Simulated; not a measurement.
# ThSiO4 (I4_1/amd): the host for defect calculations

Aim: the runs on the perfect crystal ThSiO4 (I4_1/amd) that a defect calculation needs first.

Calculated with an electronic-structure code; plane-wave PAW DFT, PBEsol; relaxation of the host's cell and atoms, in the first sound run; inputs show where later runs differ.

## 1. The starting structure

It takes space group I4_1/amd (No. 141, tetragonal). Conventional cell: a = 7.142 Å, b = 7.142 Å, c = 6.336 Å, α = 90.00°, β = 90.00°, γ = 90.00°. Nearest to Th lie 8 O at 2.37 to 2.47 Å. Nearest to Si lie 4 O at 1.64 Å. Nearest to O lie 1 Si at 1.64 Å and 2 Th at 2.37 to 2.47 Å. Farther neighbours and most contacts between anions are not listed.

## 2. Host cell relaxation

Cell and atoms are relaxed together, until forces and stress fall under their thresholds.

Contents of cell/input.yaml:

```yaml
crystal:
  lattice:
    - [-3.5711228, 3.5711228, 3.167927]
    - [3.5711228, -3.5711228, 3.167927]
    - [3.5711228, 3.5711228, -3.167927]
  atoms:
    - { symbol: Th, position: [0.5, 0.5, 0.0] }
    - { symbol: Th, position: [0.25, 0.75, 0.5] }
    - { symbol: Si, position: [0.0, 0.0, 0.0] }
    - { symbol: Si, position: [0.75, 0.25, 0.5] }
    - { symbol: O, position: [0.16514533, 0.34161518, 0.17646986] }
    - { symbol: O, position: [0.73867547, 0.41514532, 0.32353014] }
    - { symbol: O, position: [0.09161518, 0.41514533, 0.67646986] }
    - { symbol: O, position: [0.16514533, 0.98867547, 0.82353014] }
    - { symbol: O, position: [0.65838482, 0.83485468, 0.82353014] }
    - { symbol: O, position: [0.58485468, 0.26132453, 0.67646986] }
    - { symbol: O, position: [0.58485467, 0.90838482, 0.32353014] }
    - { symbol: O, position: [0.01132453, 0.83485468, 0.17646986] }
basis:
  ecutwfc: 420
  xc_grid: 2
hamiltonian:
  xc: pbesol
kpoints:
  mp_grid: { grid: [6, 6, 6] }
scf:
  occupations: { method: fixed }
  max_iter: 100
relax:
  f_tol: 0.005
  max_steps: 60
  cell: {}
output:
  forces: true
  stress: true
checkpoint:
  write: "../cell.run"
  compress: false
  write_wavefunctions: false
  write_every: 100000
```

Launch:

```console
> dft run input.yaml --threads 4 --pin off --max-ram 7536MiB --backend cpu --events-out ev --progress --plain --runs-dir out
```

Numbers of over 12 decimals in the logs are rounded to 6 here.

The log of the run:

```text
[... repeated set-up lines and file paths are left out, and long positions are rounded to six places ...]
Engine: dft, aarch64-unknown-linux-gnu
Pseudopotentials: kind: paw
Pseudopotential: Th, paw, valence charge 12, recommended cutoff 420 eV (normal), Th.paw
Pseudopotential: Si, paw, valence charge 4, recommended cutoff 420 eV (normal), Si.paw
Pseudopotential: O, paw, valence charge 6, recommended cutoff 420 eV (normal), O.paw
Functional definition: PBEsol
  exchange = pbesol_x
  correlation = pbesol_c
Crystal: 12 atoms, lattice volume = 161.601 Å³
Basis set: ecut = 420 eV, 3127 PW (Γ), exchange–correlation on 80×80×80 points (8 copies of the dense FFT grid, shifted against one another)
Bands: 52, of which v1, the nominal top of the filled ones, is band 40 counted from 1 (39 counted from 0)
Symmetry: 16 space group operations
Space group: I41/amd (ITA 141), of the structure as read, at distance tolerance 5.4e-5 Å
k-points: 30 of 216
Non-local potential: Th, projectors of the file, l = 0: 3, l = 1: 2, l = 2: 2, l = 3: 3
Non-local potential: Si, projectors of the file, l = 0: 2, l = 1: 2, l = 2: 2
Non-local potential: O, projectors of the file, l = 0: 2, l = 1: 2, l = 2: 1
PAW form: soft (Blöchl's): semilocal exchange-correlation on the pseudo side does not see the compensation charge
PAW frozen core: Th, regenerated for the run's functional, and the local potential with it (the file was generated under x = pbe(κ = 0.804, μ = 0.219515), c = pbe(β = 0.066725))
PAW frozen core: Si, regenerated for the run's functional, and the local potential with it (the file was generated under x = pbe(κ = 0.804, μ = 0.219515), c = pbe(β = 0.066725))
PAW frozen core: O, regenerated for the run's functional, and the local potential with it (the file was generated under x = pbe(κ = 0.804, μ = 0.219515), c = pbe(β = 0.066725))
PAW one-centre angular grid: Th, 590 points (default); XC on 64 Gauss nodes
PAW one-centre angular grid: Si, 110 points (default); XC on 64 Gauss nodes
PAW one-centre angular grid: O, 110 points (default); XC on 64 Gauss nodes
Initial density: superposition of atomic densities (neutral atoms: chi_scale 0, normalization atom), corrected by the library's trained network
Initial wavefunctions: pseudopotential atomic-orbital guess
Functional: x = pbesol(κ = 0.804, μ = 0.123457), c = pbesol(β = 0.046)
SCF iter   1: F=—  HF=-31862.545714 eV  |F-HF|=—  |Δ(HF+E_count)|=         —  Δρ=1.43e-2  dr2=2.84e-1  ethr=1.77e-3  ⟨swp⟩=5.1  Hψ=5558  notcnv=0  defer=267
preconditioner: auto → Resta (q_TF=auto, 2.427 Å⁻¹)  ε∞=4.9  [insulator: Δε(μ)=4.668 eV  Ē_g=12.860 eV  n_scr=42 (ndim 8)  ℏωp=25.5 eV  f_vac=0.032  ε∞_Penn≈4.9]
SCF iter   2: F=—  HF=-31862.478499 eV  |F-HF|=—  |Δ(HF+E_count)|=   6.72e-2  Δρ=2.87e-3  dr2=5.91e-3  ethr=3.55e-4  ⟨swp⟩=2.5  Hψ=2651  notcnv=0  defer=294
SCF iter   3: F=—  HF=-31862.479177 eV  |F-HF|=—  |Δ(HF+E_count)|=   6.78e-4  Δρ=1.25e-3  dr2=1.32e-3  ethr=7.39e-6  ⟨swp⟩=2.5  Hψ=2458  notcnv=0  defer=210
automatic band count: iteration 3 solves 49 bands in place of 52: the levels show a gap, and the empty bands left out lie too high to hold charge; the band table lists the bands solved (type scf.n_extra_bands for more)
SCF iter   4: F=—  HF=-31862.480171 eV  |F-HF|=—  |Δ(HF+E_count)|=   9.94e-4  Δρ=1.50e-4  dr2=3.94e-5  ethr=1.65e-6  ⟨swp⟩=2.9  Hψ=2593  notcnv=0  defer=210
SCF iter   5: F=—  HF=-31862.480291 eV  |F-HF|=—  |Δ(HF+E_count)|=   1.21e-4  Δρ=3.39e-5  dr2=2.35e-6  ethr=4.92e-8  ⟨swp⟩=2.0  Hψ=2101  notcnv=0  defer=159
SCF iter   6: F=—  HF=-31862.480293 eV  |F-HF|=—  |Δ(HF+E_count)|=   1.56e-6  Δρ=1.01e-5  dr2=2.33e-7  ethr=2.94e-9  ⟨swp⟩=2.8  Hψ=2490  notcnv=0  defer=156
SCF iter   7: F=-31862.480293 eV  HF=-31862.480293 eV  |F-HF|=8.32e-9  |Δ(HF+E_count)|=   2.38e-7  Δρ=2.18e-6  dr2=9.91e-9  ethr=1.25e-10  ⟨swp⟩=4.0  Hψ=5147  notcnv=0
SCF 1 converged in 7 iterations: F = -31862.480293 eV  dr2 = 9.91e-9
  greatest PAW one-centre occupation: 0.980 electrons in one spin orbital (limit 2), on the Th atom at site 1 (counted from 0), in its partial waves of l = 0
relax step   1: F+E_penalty+E_count = -31862.48029314 eV  Δ(F+E_penalty+E_count) = +0.000e0 eV  max|allowed force component| = 3.109e-1 eV/Å  Δτ_max = 0.0000 Å  P = -1.208 GPa  Ω = 161.601 Å³  (7 SCF iters, dr2 threshold 1.00e-7 eV, accepted)
[... the SCF cycles and remarks between the steps are left out from here to the last step ...]
relax step   2: F+E_penalty+E_count = -31862.43824631 eV  Δ(F+E_penalty+E_count) = +4.205e-2 eV  max|allowed force component| = 2.775e-1 eV/Å  Δτ_max = 0.0247 Å  P = +5.252 GPa  Ω = 156.033 Å³  energy of the carried Pulay correction = +2.145e-2 eV  (6 SCF iters, dr2 threshold 1.20e-6 eV, rejected (line search))
relax step   3: F+E_penalty+E_count = -31862.51162248 eV  Δ(F+E_penalty+E_count) = -3.133e-2 eV  max|allowed force component| = 6.713e-2 eV/Å  Δτ_max = 0.0100 Å  P = +0.306 GPa  Ω = 160.037 Å³  energy of the carried Pulay correction = +5.951e-3 eV  (9 SCF iters, accepted)
relax step   4: F+E_penalty+E_count = -31862.51188748 eV  Δ(F+E_penalty+E_count) = -2.650e-4 eV  max|allowed force component| = 5.478e-3 eV/Å  Δτ_max = 0.0031 Å  P = +0.012 GPa  Ω = 160.203 Å³  energy of the carried Pulay correction = +5.315e-3 eV  (5 SCF iters, dr2 threshold 4.68e-7 eV, accepted)
relax step   5: F+E_penalty+E_count = -31862.51188861 eV  Δ(F+E_penalty+E_count) = -1.125e-6 eV  max|allowed force component| = 5.733e-4 eV/Å  Δτ_max = 0.0007 Å  P = -0.006 GPa  Ω = 160.211 Å³  energy of the carried Pulay correction = +5.283e-3 eV  (5 SCF iters, dr2 threshold 8.22e-9 eV, accepted)
relax step   6: F+E_penalty+E_count = -31862.50693202 eV  Δ(F+E_penalty+E_count) = +4.957e-3 eV  max|allowed force component| = 8.043e-4 eV/Å  Δτ_max = 0.0000 Å  P = -0.059 GPa  Ω = 160.211 Å³  stress off target by 9.50e-2 GPa  SCF on the basis re-selected at this cell (its energy is not comparable with the rows above)  (5 SCF iters)
relax step   7: F+E_penalty+E_count = -31862.50711231 eV  Δ(F+E_penalty+E_count) = -1.803e-4 eV  max|allowed force component| = 4.466e-4 eV/Å  Δτ_max = 0.0001 Å  P = -0.001 GPa  Ω = 160.166 Å³  energy of the carried Pulay correction = +1.690e-4 eV  (4 SCF iters, dr2 threshold 2.26e-8 eV, accepted)
iter 1 solved again at ethr=3.40e-7 eV; its pass at ethr=3.10e-3 eV (dr2=2.72e-4 eV) is discarded
SCF iter   1: F=—  HF=-31862.506919 eV  |F-HF|=—  |Δ(HF+E_count)|=         —  Δρ=3.82e-6  dr2=3.19e-8  ethr=3.40e-7  ⟨swp⟩=3.2  Hψ=9891  notcnv=0  defer=300
eigensolver tolerance schedule: the retry pair's looser diagonalisation over-reported the residual by 8515.77 of it (diagonalisation noise at 14.05 of the residual, at the tolerance the schedule requests for it); [...]
SCF iter   2: F=—  HF=-31862.507022 eV  |F-HF|=—  |Δ(HF+E_count)|=   1.03e-4  Δρ=2.43e-6  dr2=1.07e-8  ethr=3.99e-11  ⟨swp⟩=3.9  Hψ=3533  notcnv=0  defer=291
SCF iter   3: F=—  HF=-31862.507022 eV  |F-HF|=—  |Δ(HF+E_count)|=   1.51e-9  Δρ=1.27e-6  dr2=4.13e-9  ethr=1.34e-11  ⟨swp⟩=2.2  Hψ=2016  notcnv=0  defer=291
SCF iter   4: F=—  HF=-31862.507022 eV  |F-HF|=—  |Δ(HF+E_count)|=   2.08e-9  Δρ=9.44e-7  dr2=1.19e-9  ethr=5.16e-12  ⟨swp⟩=2.0  Hψ=2355  notcnv=0  defer=291
SCF iter   5: F=—  HF=-31862.507022 eV  |F-HF|=—  |Δ(HF+E_count)|=  7.28e-11  Δρ=3.40e-7  dr2=2.08e-10  ethr=1.48e-12  ⟨swp⟩=2.0  Hψ=2168  notcnv=0  defer=291
SCF iter   6: F=-31862.507022 eV  HF=-31862.507022 eV  |F-HF|=0.00e0  |Δ(HF+E_count)|=  4.00e-11  Δρ=5.98e-8  dr2=7.51e-12  ethr=1.00e-12  ⟨swp⟩=4.0  Hψ=4833  notcnv=0
SCF 8 converged in 6 iterations: F = -31862.507022 eV  dr2 = 7.51e-12
relax step   8: F+E_penalty+E_count = -31862.50702228 eV  Δ(F+E_penalty+E_count) = +9.003e-5 eV  max|allowed force component| = 4.336e-4 eV/Å  Δτ_max = 0.0000 Å  P = -0.002 GPa  Ω = 160.166 Å³  stress off target by 6.00e-3 GPa  SCF on the basis re-selected at this cell (its energy is not comparable with the rows above)  (6 SCF iters)
basis re-selected at this cell: Δ(F+E_penalty+E_count) = +9.003e-5 eV, ΔP = -0.001 GPa vs the last step (what re-selecting the basis moved, of the pressure what is left beyond the Pulay correction that the steps carried, after the strain that the cell walked [...]
SCF converged after 6 iterations
Free energy (F): -31862.507022 eV
Harris-Foulkes:  -31862.507022 eV  (|F-HF|=0.00e0)
Internal energy: -31862.507022 eV  (E = F + TS)
E sigma→0 (E₀):  -31862.507022 eV
Fermi energy:    7.635063 eV
--- Per-component energies (eV) ---
  E_band       = -97.818031
  E_kinetic    = 1960.038342
  E_local      = -3870.049774  (includes V_loc(G=0)·N_el)
  E_nonlocal   = 751.463187
  E_hartree    = 1328.572575
  E_xc         = -1473.450327
  E_vxc        = -1208.733497  (∫ρ·V_xc dr)
  E_paw        = -25965.714873  (= ΣΔE_a)
  E_vpaw       = -387.701159  (= ΣTr[D̂ρ^β])
  E_aug_tail   = 0.019755  (compensation charges beyond the density's cutoff)
  E_ewald      = -4594.005991
  E_core_change = 0.620082  (= ΣΔE_core)
  E_smearing   = -0.000000  (= −TS)
  E_closure    = 0.000000  (closes the sum)
  Σ components = -31862.507022   (vs F -31862.507022, Δ=0.00e0)
--- Forces (eV/Å), atoms counted from 1 ---
  atom   1  Th    -0.00000000     0.00000000     0.00000000
  atom   2  Th    -0.00000000     0.00000000     0.00000000
  atom   3  Si     0.00000000    -0.00000000     0.00000000
  atom   4  Si     0.00000000     0.00000000     0.00000000
  atom   5  O     -0.00043364     0.00000000     0.00004309
  atom   6  O     -0.00000000     0.00043364     0.00004309
  atom   7  O     -0.00000000    -0.00043364     0.00004309
  atom   8  O      0.00043364     0.00000000     0.00004309
  atom   9  O     -0.00000000     0.00043364    -0.00004309
  atom  10  O     -0.00043364     0.00000000    -0.00004309
  atom  11  O      0.00043364    -0.00000000    -0.00004309
  atom  12  O      0.00000000    -0.00043364    -0.00004309
  max |Σ_I F_I| component: 5.48e-18 eV/Å
--- Stress (GPa, compression-positive) ---
        0.000610      -0.000000      -0.000000
       -0.000000       0.000610       0.000000
        0.000000       0.000000      -0.005999
  P = ⅓ Tr σ = -0.0016 GPa (-0.016 kbar)
--- Relaxed structure (6 steps of the walk, 5 accepted, 2 SCFs on fresh bases) ---
  F+E_penalty+E_count = -31862.50702228 eV   max|allowed force component| = 4.336e-4 eV/Å   (the final SCF, on the basis selected at the relaxed cell)
  cell:  # Å, volume = 160.1660 Å³
    - [-3.564877, 3.564877, 3.150803]
    - [3.564877, -3.564877, 3.150803]
    - [3.564877, 3.564877, -3.150803]
  atoms:
    - { symbol: Th, position: [0.5, 0.500000, 0] }
    - { symbol: Th, position: [0.250000, 0.75, 0.5] }
    - { symbol: Si, position: [2.646195988173728e-17, -1.510849050797316e-17, 0] }
    - { symbol: Si, position: [0.75, 0.250000, 0.500000] }
    - { symbol: O, position: [0.166910, 0.344141, 0.177230] }
    - { symbol: O, position: [0.739680, 0.416910, 0.322770] }
    - { symbol: O, position: [0.094141, 0.416910, 0.677230] }
    - { symbol: O, position: [0.166910, 0.989680, 0.822770] }
    - { symbol: O, position: [0.655859, 0.833090, 0.822770] }
    - { symbol: O, position: [0.583090, 0.260320, 0.677230] }
    - { symbol: O, position: [0.583090, 0.905859, 0.322770] }
    - { symbol: O, position: [0.010320, 0.833090, 0.177230] }
```

Wall time 28 s (4 threads of Arm Neoverse V1, shared host); peak memory 0.62 GiB.

Relaxation path:

```
step  energy less that of the first step (eV)  largest force component (eV/Å)  pressure (GPa)  volume (Å³)
   1                                   0.0000                          0.3109           -1.21       161.60
   2                                   0.0420                          0.2775            5.25       156.03
   3                                  -0.0313                          0.0671            0.31       160.04
   4                                  -0.0316                          0.0055            0.01       160.20
   5                                  -0.0316                          0.0006           -0.01       160.21
   6                                  -0.0266                          0.0008           -0.06       160.21
   7                                  -0.0268                          0.0004            0.00       160.17
  8*                                  -0.0267                          0.0004            0.00       160.17
```

Relaxation steps marked * repeat the geometry before them on a plane-wave basis chosen anew for their cell, so energy and pressure can jump there. The log counts 2 steps on a newly chosen plane-wave basis, not all of them marked here; energy and pressure can jump at such steps. Relaxation step 2 was tried and not accepted.

The run keeps the 16 symmetry operations that it works with, so distortions that break them were not tested.

```
conventional cell, symmetrised  before  after  change
                         a (Å)   7.142  7.130  -0.2 %
                         b (Å)   7.142  7.130  -0.2 %
                         c (Å)   6.336  6.302  -0.5 %
              volume (Å³/atom)   13.47  13.35  -0.9 %
```

The atoms that moved most (Å, as changes of fractional coordinates times the final cell):

```
atom      dx      dy      dz  length
  O9   0.000  -0.005  -0.011   0.012
 O11  -0.005   0.000  -0.011   0.012
 O10   0.005   0.000  -0.011   0.012
  O6   0.000  -0.005   0.011   0.012
 O12   0.000   0.005  -0.011   0.012
  O5   0.005   0.000   0.011   0.012
  O7   0.000   0.005   0.011   0.012
  O8  -0.005   0.000   0.011   0.012
```

This step gave:

```
pressure : -0.001593 GPa
```

The relaxation ends with a largest force component of 4.3e-4 eV/Å and a pressure of 0.00 GPa.

## 3. Primitive cell on a dense mesh

A dense mesh gives the host's converged energy, against which the supercell's sampling is tested.

This step: plane-wave PAW DFT, PBEsol; single point of the host's primitive cell on a dense mesh.

Contents of dense/input.yaml:

```yaml
crystal:
  lattice:
    - [-3.5648774346, 3.5648774346, 3.1508029235]
    - [3.5648774346, -3.5648774346, 3.1508029235]
    - [3.5648774346, 3.5648774346, -3.1508029235]
  atoms:
    - { symbol: Th, position: [0.5, 0.5, 0.0] }
    - { symbol: Th, position: [0.25, 0.75, 0.5] }
    - { symbol: Si, position: [0.0, 0.0, 0.0] }
    - { symbol: Si, position: [0.75, 0.25, 0.5] }
    - { symbol: O, position: [0.1669104864, 0.3441408739, 0.1772303875] }
    - { symbol: O, position: [0.7396800989, 0.4169104864, 0.3227696125] }
    - { symbol: O, position: [0.0941408739, 0.4169104864, 0.6772303875] }
    - { symbol: O, position: [0.1669104864, 0.9896800989, 0.8227696125] }
    - { symbol: O, position: [0.6558591261, 0.8330895136, 0.8227696125] }
    - { symbol: O, position: [0.5830895136, 0.2603199011, 0.6772303875] }
    - { symbol: O, position: [0.5830895136, 0.9058591261, 0.3227696125] }
    - { symbol: O, position: [0.0103199011, 0.8330895136, 0.1772303875] }
basis:
  ecutwfc: 420
  xc_grid: 2
hamiltonian:
  xc: pbesol
kpoints:
  mp_grid: { grid: [6, 6, 6] }
scf:
  occupations: { method: fermi_dirac, width: 0.01 }
  max_iter: 80
```

The log of the run:

```text
[...]
Crystal: 12 atoms, lattice volume = 160.166 Å³
Basis set: ecut = 420 eV, 3111 PW (Γ), exchange–correlation on 80×80×80 points (8 copies of the dense FFT grid, shifted against one another)
Bands: 52, of which v1, the nominal top of the filled ones, is band 40 counted from 1 (39 counted from 0)
Symmetry: 16 space group operations
[...]
k-points: 30 of 216
[...]
SCF iter   1: F=—  HF=-31862.572300 eV  |F-HF|=—  |Δ(HF+E_count)|=         —  Δρ=1.45e-2  dr2=2.86e-1  ethr=1.77e-3  ⟨swp⟩=7.1  Hψ=6652  notcnv=0
[...]
SCF iter   7: F=-31862.507022 eV  HF=-31862.507022 eV  |F-HF|=7.11e-9  |Δ(HF+E_count)|=   2.59e-7  Δρ=2.41e-6  dr2=1.24e-8  ethr=2.00e-10  ⟨swp⟩=2.0  Hψ=2760  notcnv=0
SCF 1 converged in 7 iterations: F = -31862.507022 eV  dr2 = 1.24e-8
[...]
SCF converged after 7 iterations
Free energy (F): -31862.507022 eV
[...]
Internal energy: -31862.507022 eV  (E = F + TS)
E sigma→0 (E₀):  -31862.507022 eV
Fermi energy:    10.133050 eV
[...]
```

Run time: 3.4 s. Hardware: 4 threads; peak memory 0.61 GiB.

The column dr2 measures how far the density is from self-consistency, as an energy; F and HF (Harris–Foulkes) agree once it is small.

[end of part 1 of 3]

[Logs are printed without paths, hosts, clocks, repeated set-up lines and the standing remarks that a program may print on its own settings, such as how far it seeks lower states.]

[Hosts, paths, dates, database ids (printed as entryN), source tags and the programs' standing remarks are cut or masked in the printed files.]

[Runs of the host that timed out are not shown.]

[For some hosts the program warned that the k-mesh of the response run may be too coarse for force constants and the static dielectric constant; such warnings are not always shown.]
